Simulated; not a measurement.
## Collinear magnetic orders of EuZn2P2

A self-consistent run ends on one state, which hangs on the start. Several orders of EuZn2P2 are therefore started and their energies compared.

Main program and level: unnamed code; PBE with U = 6 eV on Eu f; plane-wave spin-polarised DFT, collinear, PAW, self-consistent single point; PAW set soft_1.

**Measured values to reproduce.**

For EuZn2P2, trigonal CaAl2Si2-type (oriented single crystal grown from Sn flux, 2 K), “Superexchange Interaction in Insulating EuZn2P2” (2023, arxiv:2307.11924) gives, by SQUID magnetisation isotherm: moment (saturated moment per Eu) 6.8 μB [field-saturated moment (14-24 kOe), not the zero-field ordered moment].

## (1) The starting structure

Symmetry: P-3m1, No. 164, trigonal system. Conventional cell: a = 4.064 Å, b = 4.064 Å, c = 6.911 Å, α = 90.00°, β = 90.00°, γ = 120.00°. Nearest to Eu lie 6 P at 3.00 Å. Nearest to Zn lie 4 P at 2.44 to 2.51 Å. Nearest to P lie 4 Zn at 2.44 to 2.51 Å and 3 Eu at 3.00 Å. Farther neighbours are not listed.

Structure file:

```cif
data_structure
_symmetry_space_group_name_H-M 'P-3m1'
_symmetry_Int_Tables_number 164
_cell_length_a 4.0642
_cell_length_b 4.0642
_cell_length_c 6.9107
_cell_angle_alpha 90.000
_cell_angle_beta 90.000
_cell_angle_gamma 120.000
_cell_volume 98.86
loop_
_atom_site_label
_atom_site_type_symbol
_atom_site_symmetry_multiplicity
_atom_site_Wyckoff_symbol
_atom_site_fract_x
_atom_site_fract_y
_atom_site_fract_z
_atom_site_occupancy
Eu1 Eu 1 a 0.00000 0.00000 0.00000 1
Zn1 Zn 2 d 0.66667 0.33333 0.36594 1
P1 P 2 d 0.66667 0.33333 0.72977 1
```

## (2) Order 1, typed as ferro +

The first start has every moment pointing the same way.

input.yaml

```yaml
crystal:
  lattice:
    - [4.0641881185, 0.0, 0.0]
    - [-2.0320940593, 3.5196901564, 0.0]
    - [0.0, 0.0, 6.91072704]
  atoms:
    - { symbol: Eu, position: [0.0, 0.0, 0.0], spin: 7.0 }
    - { symbol: Zn, position: [0.66666667, 0.33333333, 0.36594143] }
    - { symbol: Zn, position: [0.33333333, 0.66666667, 0.63405857] }
    - { symbol: P, position: [0.66666667, 0.33333333, 0.72976618] }
    - { symbol: P, position: [0.33333333, 0.66666667, 0.27023382] }
magnetization:
  spin_polarized: true
kpoints:
  mp_grid: { grid: [10, 10, 6] }
hamiltonian:
  xc: pbe
  hubbard:
    sites: [{ species: Eu, l: f, u_eff: 6.0 }]
    projectors: ortho-atomic
  pseudopotentials: { kind: paw, paw: { folder: soft_1 } }
scf:
  occupations: { method: fermi_dirac, width: 0.05 }
  lower_state_search: "off"
checkpoint:
  write: ground.run
  compress: false
  write_wavefunctions: false
  write_every: 100000
```

Launch:

```
$ dft run input.yaml --threads 4 --pin off --max-ram 8192MiB --backend cpu --events-out ev --progress --plain --runs-dir out
```

The runs that follow: start 2: antiferro q=(0,1/2,0) +−; energies of the orders. Settings of the main run: cutoff 420 eV, 10×10×6 k-mesh, Fermi-Dirac occupations, smearing width 0.05 eV, search for lower states off, start orbitals atoms, PAW set soft 1.

Before running: what should come out for the largest site moment in that state and net moment a cell in that state?

The site moments add up to 6.80 μB, near the cell's 7.00 μB; the rest lies between the atoms. Of the runs that finished, the ferromagnetic state from the start «ferro +» lies lowest, with moments up to 6.86 μB, 6.0 meV a magnetic atom below the next, an antiferromagnetic state. The moments on Eu change by no more than 1 % between the orders, so they keep their size.

| Property | Result |
| --- | --- |
| lowest state found | ferromagnetic (started as ferro +) |
| largest site moment in that state | 6.86 μB |
| net moment a cell in that state | 7 μB |
| next state | antiferromagnetic, 5.97 meV a magnetic atom higher |

A coupling run on the lowest state with moments reads a negative rotation (-0.25 meV a cell at q = (0.00, 0.00, -0.50) of its cell, a point of a coarse mesh), so another order, collinear or not, may lie lower; for orders in the ranking the self-consistent energies outweigh this reading.

Comparison with the measured values:

| quantity | measured | PBE with U = 6 eV on Eu f |
| --- | --- | --- |
| moment (net of the parallel state, a Eu) (μB) | 6.8 | 7.00 (+2.9 %) |

Measured values from arxiv:2307.11924 (2023).

**Verdict.** The moment is off by +2.9 %. No cell relaxation is part of this session.

Measured cost of this study's runs, whether or not they are used above (PBE+U, spin-polarised, EuZn2P2, cutoff 420 eV), all on 4 threads of Arm Neoverse V1, shared host:

| run | atoms | k-mesh | wall time |
| --- | --- | --- | --- |
| SCF | 5 | 10×10×6 | 12 s |
| SCF | 10 | 10×5×6 | 39 s |
| SCF, exchange couplings and bands, from a saved state | 5 | 10×10×6 | 6.2 min |

Each time is that of one step. Some steps read the files of earlier runs, which need not all be listed here.

[Logs and program files are shortened in this print: banners, set-up blocks, solver, clock and traceback lines can be left out without a mark of their own.]

[Logs are printed without paths, hosts, clocks, repeated set-up lines and the standing remarks that a program may print on its own settings, such as how far it seeks lower states.]

[Hosts, paths, dates, database ids (printed as entryN), source tags and the programs' standing remarks are cut or masked in the printed files.]

[Where a cell is said to come from a database of computed structures, the database is the Materials Project.]
